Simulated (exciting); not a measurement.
**Core excitons at the O K edge of SrHfO3**

How far do the exchange and direct terms reshape the O K edge of SrHfO3?

Main program and level: exciting sodium; X-ray absorption, core-level Bethe-Salpeter equation, exchange and statically screened direct term, Tamm-Dancoff, all-electron LAPW+lo LDA.

## 1. The structure

Symmetry: I4/mcm, No. 140, tetragonal system. Conventional cell: a = 5.728 Å, b = 5.728 Å, c = 8.266 Å, α = 90.00°, β = 90.00°, γ = 90.00°. Nearest to Hf lie 6 O at 2.07 Å. Sr has 12 O at 2.62 to 3.20 Å nearest. Nearest to O lie 2 Hf at 2.07 Å and 4 Sr at 2.86 Å. Nearest to O lie 2 Hf at 2.07 Å and 4 Sr at 2.62 to 3.20 Å. Farther neighbours and most contacts between anions are not listed.

Structure file:

```xyz
10
Lattice="-2.8640 2.8640 4.1329 2.8640 -2.8640 4.1329 2.8640 2.8640 -4.1329" Properties=species:S:1:pos:R:3 pbc="T T T"
Hf    0.0000    0.0000    0.0000
Hf    0.0000    0.0000    4.1329
Sr    0.0000    2.8640    2.0665
Sr    2.8640    0.0000    2.0665
O     0.0000    0.0000    2.0665
O     0.0000    0.0000    6.1994
O     1.7275   -1.1365    4.1329
O     1.1365    1.7275    4.1329
O     1.7275    1.1365    0.0000
O     1.1365    4.0005    0.0000
```

Differences between curves are given as r.m.s. difference over r.m.s. height.

## 2. The self-consistent potential

The species files are the program's own, with muffin-tin radii set in the input.

Input file input.xml:

```
<input>
  <title>SrHfO3</title>
  <structure speciespath="." autormt="false" epslat="1.0e-5">
    <crystal>
      <basevect>-5.4121543227 5.4121543227 7.8101171670</basevect>
      <basevect>5.4121543227 -5.4121543227 7.8101171670</basevect>
      <basevect>5.4121543227 5.4121543227 -7.8101171670</basevect>
    </crystal>
    <species speciesfile="Hf.xml" rmt="2.196">
      <atom coord="0.0000000000 0.0000000000 0.0000000000"/>
      <atom coord="0.5000000000 0.5000000000 0.0000000000"/>
    </species>
    <species speciesfile="Sr.xml" rmt="2.415">
      <atom coord="0.7500000000 0.2500000000 0.5000000000"/>
      <atom coord="0.2500000000 0.7500000000 0.5000000000"/>
    </species>
    <species speciesfile="O.xml" rmt="1.592">
      <atom coord="0.2500000000 0.2500000000 0.0000000000"/>
      <atom coord="0.7500000000 0.7500000000 0.0000000000"/>
      <atom coord="0.3015874300 0.8015874300 0.1031748600"/>
      <atom coord="0.8015874300 0.6984125700 0.5000000000"/>
      <atom coord="0.1984125700 0.3015874300 0.5000000000"/>
      <atom coord="0.6984125700 0.1984125700 0.8968251400"/>
    </species>
  </structure>
  <groundstate do="fromscratch" xctype="LDA_PW" ngridk="3 3 4" rgkmax="6.5" gmaxvr="14" nempty="8" swidth="0.001" maxscl="100" epsengy="1e-5"/>
</input>
```

Started as:

```bash
OMP_NUM_THREADS=1 mpirun -n 2 exciting
```

Numbers of over 12 decimals in the logs are rounded to 6 here.

The log of the run:

```text
EXCITING SODIUM started
********************************************************************************
* Ground-state run starting from atomic densities                              *
********************************************************************************
+ Starting initialization                                                      +
[... lattice and species ...]
 Spin treatment                             :    spin-unpolarised
 Number of Bravais lattice symmetries       :      16
[...]
+ Self-consistent loop stopped                                                 +
 STATE.OUT is written
********************************************************************************
* Groundstate module stopped                                                   *
********************************************************************************
 Total time spent (seconds)                 :       566.22
- CAUTION! Warnings have been written in file WARNING.OUT !                    -
| EXCITING SODIUM stopped                                                      =
[key lines of the parts left out:]
Total energy                               :    -36979.69600256
Fermi energy                               :         0.28545994
```

Elapsed: 9.5 min, on 2 MPI ranks of Intel Xeon at 2.50GHz (Skylake/Cascade Lake), shared host.

The warnings file holds hints only, no warning.

The mesh shows a gap of 3.99 eV. Core levels (Dirac, from the valence top):

| atom | level | energy (eV) |
| --- | --- | --- |
| O | 1s1/2 | -499.7 |

## 3. A richer basis for the empty states

Each species file gets more local orbitals, built from u and its energy derivative at 0.15 Ha and u at 0.9 Ha.

input.xml is that of step 2.

Input file SPECIES.xml, added lines:

```
<lo l="L">  <!-- L = 0, 1, 2, and 3 from Cs on -->
  <wf matchingOrder="0" trialEnergy="0.1500" searchE="false"/>
  <wf matchingOrder="1" trialEnergy="0.1500" searchE="false"/>
  <wf matchingOrder="0" trialEnergy="0.9000" searchE="false"/>
</lo>
```

Started as:

```bash
OMP_NUM_THREADS=1 mpirun -n 2 exciting
```

The log of the run:

```text
EXCITING SODIUM started
********************************************************************************
* Ground-state run starting from atomic densities                              *
********************************************************************************
+ Starting initialization                                                      +
[... lattice and species ...]
 Spin treatment                             :    spin-unpolarised
 Number of Bravais lattice symmetries       :      16
[...]
+ Self-consistent loop stopped                                                 +
 STATE.OUT is written
********************************************************************************
* Groundstate module stopped                                                   *
********************************************************************************
 Total time spent (seconds)                 :       862.91
- CAUTION! Warnings have been written in file WARNING.OUT !                    -
| EXCITING SODIUM stopped                                                      =
[key lines of the parts left out:]
Total energy                               :    -36979.69862542
Fermi energy                               :         0.28570462
```

It took 14 min on 2 MPI ranks.

Against the first ground state the total energy moves by -7 meV an atom and the gap by 0.00 eV.

## 4. Screening, kernels and BSE for O atom 7

The absorber has 2 Hf at 2.07 Å (bent, 157°, site symmetry m2m).

input.xml: that of step 3 with these lines changed.

```diff
@@ -25,3 +25,20 @@
   </structure>
-  <groundstate do="fromscratch" xctype="LDA_PW" ngridk="3 3 4" rgkmax="6.5" gmaxvr="14" nempty="8" swidth="0.001" maxscl="100" epsengy="1e-5"/>
+  <groundstate do="skip" xctype="LDA_PW" ngridk="3 3 4" rgkmax="6.5" gmaxvr="14" nempty="8" swidth="0.001" maxscl="100" epsengy="1e-5"/>
+  <xs xstype="BSE" ngridk="2 2 3" ngridq="2 2 3" vkloff="0.097 0.273 0.493" rgkmax="6.5" nempty="69" gqmax="3" lmaxapwwf="5" lmaxemat="2" broad="0.01654" tevout="true">
+    <energywindow intv="18.061 19.678" points="439"/>
+    <screening screentype="full" nempty="101"/>
+    <BSE xas="true" xasspecies="3" xasatom="3" xasedge="K" bsetype="singlet" nstlxas="1 65"/>
+    <qpointset>
+      <qpoint>0 0 0</qpoint>
+    </qpointset>
+    <plan>
+      <doonly task="xsgeneigvec"/>
+      <doonly task="writepmatxs"/>
+      <doonly task="scrgeneigvec"/>
+      <doonly task="scrwritepmat"/>
+      <doonly task="screen"/>
+      <doonly task="scrcoulint"/>
+      <doonly task="exccoulint"/>
+    </plan>
+  </xs>
 </input>
```

Input file input.xml for the last start (plan only):

```
  <plan>
    <doonly task="bse"/>
  </plan>
```

Started as:

```bash
OMP_NUM_THREADS=1 mpirun -n 2 exciting
OMP_NUM_THREADS=2 exciting
```

The log of the run:

```text
| EXCITING SODIUM started for task xsgeneigvec ( 301)                          =
One-shot GS runs for BSE calculations
One-shot GS runs for k+qmt/2 grids
Info(xsgeneigvec): Generating eigenvectors for Q-point      1
Info(xsgeneigvec): Generation of eigenvectors finished
| EXCITING SODIUM started for task writepmatxs ( 320)                          =
Info(writepmatxs): Momentum matrix elements finished
| EXCITING SODIUM started for task scrgeneigvec ( 401)                         =
One-shot GS runs for BSE calculations
One-shot GS runs for k+qmt/2 grids
[...]
Info(setup_bse_block): Setting up RR part of hamiltonian
Info(setup_bse_block): Singlet spin state
Info(bse): Diagonalizing RR Hamiltonian (TDA)
Info(bse): Invoking Lapack routine ZHEEVR
      1560 eigen solutions found in the interval:
         i1=       1 i2=    1560
Info(bse): Writing excition energies and oscillator strengths to text file.
Info(makespectrum_dist): Making spectrum using formula for coupling with time reversed AR basis.
Info(makespectrum_dist): Using formalism for vanishing momentum transfer.
Info(writederived): Writing quantities derived from the macroscopic dielectric function.
Info(bselauncher): Spectrum finished for iqmt=  1
Info(bselauncher): All done for BSE type singlet
```

It took 45 min on 2 MPI ranks.

Wall time by task: xsgeneigvec 47 s, writepmatxs 27 s, scrgeneigvec 42 s, scrwritepmat 24 s, screen 11 min, scrcoulint 11 min, exccoulint 20 min, bse 13 s.

The O K spectrum of O atom 7 (energy from the Kohn–Sham onset, core level to the lowest empty state found on the meshes used, 503.45 eV; the ground-state mesh sets it, and the shifted mesh has its lowest transition 0.22 eV above it; Im ε scaled to the maximum of the singlet run; cut below the end of the band set):

```
E (eV)  isotropic  ε ⊥ c  ε ∥ c
  -4.0       0.02   0.02   0.03
  -3.5       0.03   0.03   0.04
  -3.0       0.04   0.03   0.05
  -2.5       0.05   0.04   0.07
  -2.0       0.08   0.06   0.10
  -1.5       0.12   0.09   0.17
  -1.0       0.22   0.17   0.32
  -0.5       0.53   0.41   0.78
   0.0       1.15   0.90   1.65
   0.5       0.82   0.62   1.22
   1.0       0.56   0.41   0.84
   1.5       0.50   0.39   0.73
   2.0       0.49   0.44   0.59
   2.5       0.49   0.50   0.47
   3.0       0.50   0.53   0.43
   3.5       0.46   0.49   0.40
   4.0       0.47   0.48   0.44
   4.5       0.51   0.55   0.43
   5.0       0.61   0.76   0.31
   5.5       0.55   0.71   0.23
   6.0       0.41   0.51   0.21
   6.5       0.40   0.48   0.25
   7.0       0.40   0.48   0.23
   7.5       0.32   0.40   0.17
   8.0       0.42   0.53   0.20
   8.5       0.40   0.49   0.20
   9.0       0.32   0.38   0.20
   9.5       0.31   0.36   0.23
  10.0       0.29   0.32   0.25
  10.5       0.23   0.25   0.21
  11.0       0.18   0.19   0.16
  11.5       0.15   0.16   0.14
  12.0       0.14   0.14   0.13
  12.5       0.14   0.14   0.14
  13.0       0.14   0.13   0.15
  13.5       0.15   0.13   0.20
  14.0       0.18   0.12   0.30
  14.5       0.18   0.10   0.35
  15.0       0.14   0.09   0.23
  15.5       0.14   0.10   0.20
  16.0       0.16   0.14   0.20
  16.5       0.14   0.14   0.15
  17.0       0.11   0.11   0.12
  17.5       0.11   0.10   0.12
  18.0       0.11   0.10   0.12
  18.5       0.10   0.09   0.11
  19.0       0.10   0.09   0.12
  19.5       0.11   0.09   0.15
  20.0       0.13   0.11   0.17
  20.5       0.13   0.11   0.15
  21.0       0.14   0.14   0.14
  21.5       0.15   0.15   0.13
  22.0       0.13   0.14   0.11
  22.5       0.11   0.12   0.11
```

Maxima (height): 0.0 eV (1.18), 2.8 eV (0.51), 5.2 eV (0.63), 6.8 eV (0.41), 8.2 eV (0.45) and 14.3 eV (0.19).

The Hamiltonian has 1560 rows. The lowest groups of eigenvalues and the brightest ones, on the scale above (the program counts from the shifted mesh's onset, 0.22 eV higher). Core spinors bring spin-forbidden partners, so dark means forbidden by spin or by symmetry, and the shifted mesh splits states that symmetry would keep together:

```
energy (eV)  states within 10 meV  relative strength
     -0.666                     2              0.020
     -0.428                     2              0.016
     -0.300                     2              0.041
     -0.216                     2             0.0034
     -0.124                     2              0.013
     -0.050                     1               dark
     -0.023                     3               0.84
      0.008                     1               0.39
      0.069                     1               1.00
      0.454                     2               0.25
      5.266                     1               0.24
      6.932                     2               0.18
      8.162                     2               0.28
```

## 5. Screening, kernels and BSE for O atom 5

The absorber has 2 Hf at 2.07 Å (linear, site symmetry 422). The screening of the first site is kept.

input.xml: that of step 4 with these lines changed.

```diff
@@ -27,5 +27,5 @@
   <xs xstype="BSE" ngridk="2 2 3" ngridq="2 2 3" vkloff="0.097 0.273 0.493" rgkmax="6.5" nempty="69" gqmax="3" lmaxapwwf="5" lmaxemat="2" broad="0.01654" tevout="true">
-    <energywindow intv="18.061 19.678" points="439"/>
+    <energywindow intv="18.067 19.684" points="439"/>
     <screening screentype="full" nempty="101"/>
-    <BSE xas="true" xasspecies="3" xasatom="3" xasedge="K" bsetype="singlet" nstlxas="1 65"/>
+    <BSE xas="true" xasspecies="3" xasatom="1" xasedge="K" bsetype="singlet" nstlxas="1 65"/>
     <qpointset>
@@ -34,7 +34,3 @@
     <plan>
-      <doonly task="xsgeneigvec"/>
       <doonly task="writepmatxs"/>
-      <doonly task="scrgeneigvec"/>
-      <doonly task="scrwritepmat"/>
-      <doonly task="screen"/>
       <doonly task="scrcoulint"/>
```

Input file input.xml for the last start (plan only):

```
  <plan>
    <doonly task="bse"/>
  </plan>
```

The log of the run:

```text
| EXCITING SODIUM started for task writepmatxs ( 320)                          =
Info(writepmatxs): Momentum matrix elements finished
| EXCITING SODIUM started for task scrcoulint ( 440)                           =
Info(scrcoulintlauncher): Setting up screened Coulomb interaction matrix W.
Info(scrcoulintlauncher): Using momentum transfer vectors from list :   1 to  1
Info(scrcoulintlauncher): Calculating screened Coulomb interaction matrix W
Info(scrcoulintlauncher): Momentum transfer list index: iqmt=  1
[...]
Info(setup_bse_block): Setting up RR part of hamiltonian
Info(setup_bse_block): Singlet spin state
Info(bse): Diagonalizing RR Hamiltonian (TDA)
Info(bse): Invoking Lapack routine ZHEEVR
      1560 eigen solutions found in the interval:
         i1=       1 i2=    1560
Info(bse): Writing excition energies and oscillator strengths to text file.
Info(makespectrum_dist): Making spectrum using formula for coupling with time reversed AR basis.
Info(makespectrum_dist): Using formalism for vanishing momentum transfer.
Info(writederived): Writing quantities derived from the macroscopic dielectric function.
Info(bselauncher): Spectrum finished for iqmt=  1
Info(bselauncher): All done for BSE type singlet
```

The job ended after 31 min (2 MPI ranks).

Wall time by task: writepmatxs 31 s, scrcoulint 10 min, exccoulint 20 min, bse 12 s.

The O K spectrum of O atom 5 (energy from the Kohn–Sham onset, core level to the lowest empty state found on the meshes used, 503.63 eV; the ground-state mesh sets it, and the shifted mesh has its lowest transition 0.22 eV above it; Im ε scaled to the maximum of the singlet run; cut below the end of the band set):

```csv
E (eV),isotropic,ε ⊥ c,ε ∥ c
-4.5,0.02,0.03,0.01
-4.0,0.03,0.03,0.01
-3.5,0.03,0.04,0.01
-3.0,0.04,0.06,0.01
-2.5,0.06,0.08,0.02
-2.0,0.08,0.12,0.02
-1.5,0.14,0.20,0.02
-1.0,0.29,0.42,0.03
-0.5,0.61,0.89,0.04
0.0,0.94,1.38,0.06
0.5,1.00,1.45,0.10
1.0,0.83,1.16,0.16
1.5,0.59,0.76,0.25
2.0,0.51,0.60,0.34
2.5,0.48,0.48,0.46
3.0,0.45,0.47,0.40
3.5,0.41,0.42,0.40
4.0,0.46,0.40,0.57
4.5,0.51,0.28,0.98
5.0,0.54,0.20,1.21
5.5,0.40,0.17,0.87
6.0,0.34,0.17,0.67
6.5,0.37,0.17,0.78
7.0,0.44,0.17,0.96
7.5,0.50,0.17,1.17
8.0,0.41,0.21,0.82
8.5,0.31,0.21,0.51
9.0,0.26,0.17,0.45
9.5,0.25,0.18,0.41
10.0,0.23,0.21,0.27
10.5,0.20,0.20,0.21
11.0,0.16,0.15,0.19
11.5,0.15,0.13,0.18
12.0,0.14,0.14,0.14
12.5,0.14,0.15,0.11
13.0,0.16,0.18,0.10
13.5,0.20,0.26,0.08
14.0,0.22,0.29,0.07
14.5,0.21,0.28,0.07
15.0,0.15,0.20,0.06
15.5,0.14,0.18,0.06
16.0,0.17,0.22,0.06
16.5,0.16,0.21,0.06
17.0,0.13,0.17,0.05
17.5,0.13,0.17,0.06
18.0,0.13,0.16,0.06
18.5,0.12,0.15,0.06
19.0,0.13,0.17,0.05
19.5,0.13,0.17,0.05
20.0,0.11,0.15,0.05
20.5,0.11,0.14,0.04
21.0,0.10,0.13,0.04
21.5,0.09,0.11,0.04
22.0,0.08,0.10,0.04
22.5,0.08,0.09,0.06
```

Maxima (height): 0.5 eV (1.00), 4.8 eV (0.57), 7.5 eV (0.51), 14.3 eV (0.22) and 16.3 eV (0.17).

The Hamiltonian has 1560 rows. The lowest groups of eigenvalues and the brightest ones, on the scale above (the program counts from the shifted mesh's onset, 0.22 eV higher). Core spinors bring spin-forbidden partners, so dark means forbidden by spin or by symmetry, and the shifted mesh splits states that symmetry would keep together:

| energy (eV) | states within 10 meV | relative strength |
| --- | --- | --- |
| -0.707 | 2 | 0.37 |
| -0.568 | 2 | 0.12 |
| -0.289 | 1 | dark |
| -0.268 | 1 | 1.00 |
| -0.210 | 2 | 0.14 |
| -0.174 | 2 | 0.012 |
| -0.058 | 1 | 0.65 |
| 0.086 | 1 | 0.99 |
| 0.449 | 2 | 0.39 |
| 0.514 | 2 | 0.41 |
| 0.644 | 1 | 0.82 |
| 7.647 | 1 | 0.71 |

## 6. Independent particles

input.xml: that of step 5 with these lines changed.

```diff
@@ -29,3 +29,3 @@
     <screening screentype="full" nempty="101"/>
-    <BSE xas="true" xasspecies="3" xasatom="1" xasedge="K" bsetype="singlet" nstlxas="1 65"/>
+    <BSE xas="true" xasspecies="3" xasatom="1" xasedge="K" bsetype="IP" nstlxas="1 65"/>
     <qpointset>
@@ -34,5 +34,3 @@
     <plan>
-      <doonly task="writepmatxs"/>
-      <doonly task="scrcoulint"/>
-      <doonly task="exccoulint"/>
+      <doonly task="bse"/>
     </plan>
```

Started as:

```bash
OMP_NUM_THREADS=2 exciting
```

The log of the run:

```text
| EXCITING SODIUM started for task bse ( 445)                                  =
Info(bselauncher): Init time:    4.425381
Info(bselauncher): Setting up and diagonalizing BSE Hamiltonian.
Info(bselauncher): Using momentum transfer vectors from list :   1 to  1
Info(bselauncher): Distributing qmt-points over   1 processes.
Info(bselauncher): BSE type: IP
Info(bselauncher): Momentum transfer list index: iqmt=  1
Info(bselauncher): Momentum transfer: vqmtl=   0.000   0.000   0.000
Info(bse): Inspecting occupations...
Info(setranges_modxs): Number of non-reduced k-points:       12
[...]
highest unoccupied state: 119
  Opening gap with a scissor of:      0.000/H      0.000/eV
Info(select_transitions): Number of participating transitions:    1560
Info(bse): Selecting transitions...
Info(bse):bsegap (eV):   503.850145
Info(bse): IP requested, nothing much to do
Info(bse): Writing excition energies and oscillator strengths to text file.
Info(makespectrum_dist): Making spectrum using formula for coupling with time reversed AR basis.
Info(makespectrum_dist): Using formalism for vanishing momentum transfer.
Info(writederived): Writing quantities derived from the macroscopic dielectric function.
Info(bselauncher): Spectrum finished for iqmt=  1
Info(bselauncher): All done for BSE type IP
```

Elapsed: 6 s, on 2 threads.

Maxima (height): 2.5 eV (0.62), 3.8 eV (0.59), 4.9 eV (0.52), 9.3 eV (0.64) and 10.8 eV (0.50); 5 lower ones aren't listed. Against the singlet run the r.m.s. difference is 70 %. Moving the earlier curve by +2.7 eV leaves 33 %. The highest maximum lies at 9.3 eV (0.64), against 0.5 eV (1.00).

## 7. Exchange alone

input.xml: that of step 6 with these lines changed.

```diff
@@ -29,3 +29,3 @@
     <screening screentype="full" nempty="101"/>
-    <BSE xas="true" xasspecies="3" xasatom="1" xasedge="K" bsetype="IP" nstlxas="1 65"/>
+    <BSE xas="true" xasspecies="3" xasatom="1" xasedge="K" bsetype="RPA" nstlxas="1 65"/>
     <qpointset>
```

Started as:

```bash
OMP_NUM_THREADS=2 exciting
```

The log of the run:

```text
| EXCITING SODIUM started for task bse ( 445)                                  =
Info(bselauncher): Init time:    4.411405
Info(bselauncher): Setting up and diagonalizing BSE Hamiltonian.
Info(bselauncher): Using momentum transfer vectors from list :   1 to  1
Info(bselauncher): Distributing qmt-points over   1 processes.
Info(bselauncher): BSE type: RPA
Info(bselauncher): Momentum transfer list index: iqmt=  1
Info(bselauncher): Momentum transfer: vqmtl=   0.000   0.000   0.000
Info(bse): Inspecting occupations...
Info(setranges_modxs): Number of non-reduced k-points:       12
[...]
Info(setup_bse_block): Setting up RR part of hamiltonian
Info(setup_bse_block): Using RPA approximation
Info(bse): Diagonalizing RR Hamiltonian (TDA)
Info(bse): Invoking Lapack routine ZHEEVR
      1560 eigen solutions found in the interval:
         i1=       1 i2=    1560
Info(bse): Writing excition energies and oscillator strengths to text file.
Info(makespectrum_dist): Making spectrum using formula for coupling with time reversed AR basis.
Info(makespectrum_dist): Using formalism for vanishing momentum transfer.
Info(writederived): Writing quantities derived from the macroscopic dielectric function.
Info(bselauncher): Spectrum finished for iqmt=  1
Info(bselauncher): All done for BSE type RPA
```

It took 14 s on 2 threads.

Maxima (height): 2.6 eV (0.59), 3.9 eV (0.59), 4.9 eV (0.53), 9.4 eV (0.62) and 10.9 eV (0.51); 4 lower ones aren't listed. The spectrum differs from the independent-particle run by 3 % r.m.s.

(Part 1 of 2 ends here.)

[Banner, clock and machine lines of the logs are left out without a mark of their own.]

[Logs are printed without paths, hosts, clocks, repeated set-up lines and the standing remarks that a program may print on its own settings, such as how far it seeks lower states.]

[Hosts, paths, dates, database ids (printed as entryN), source tags and the programs' standing remarks are cut or masked in the printed files.]
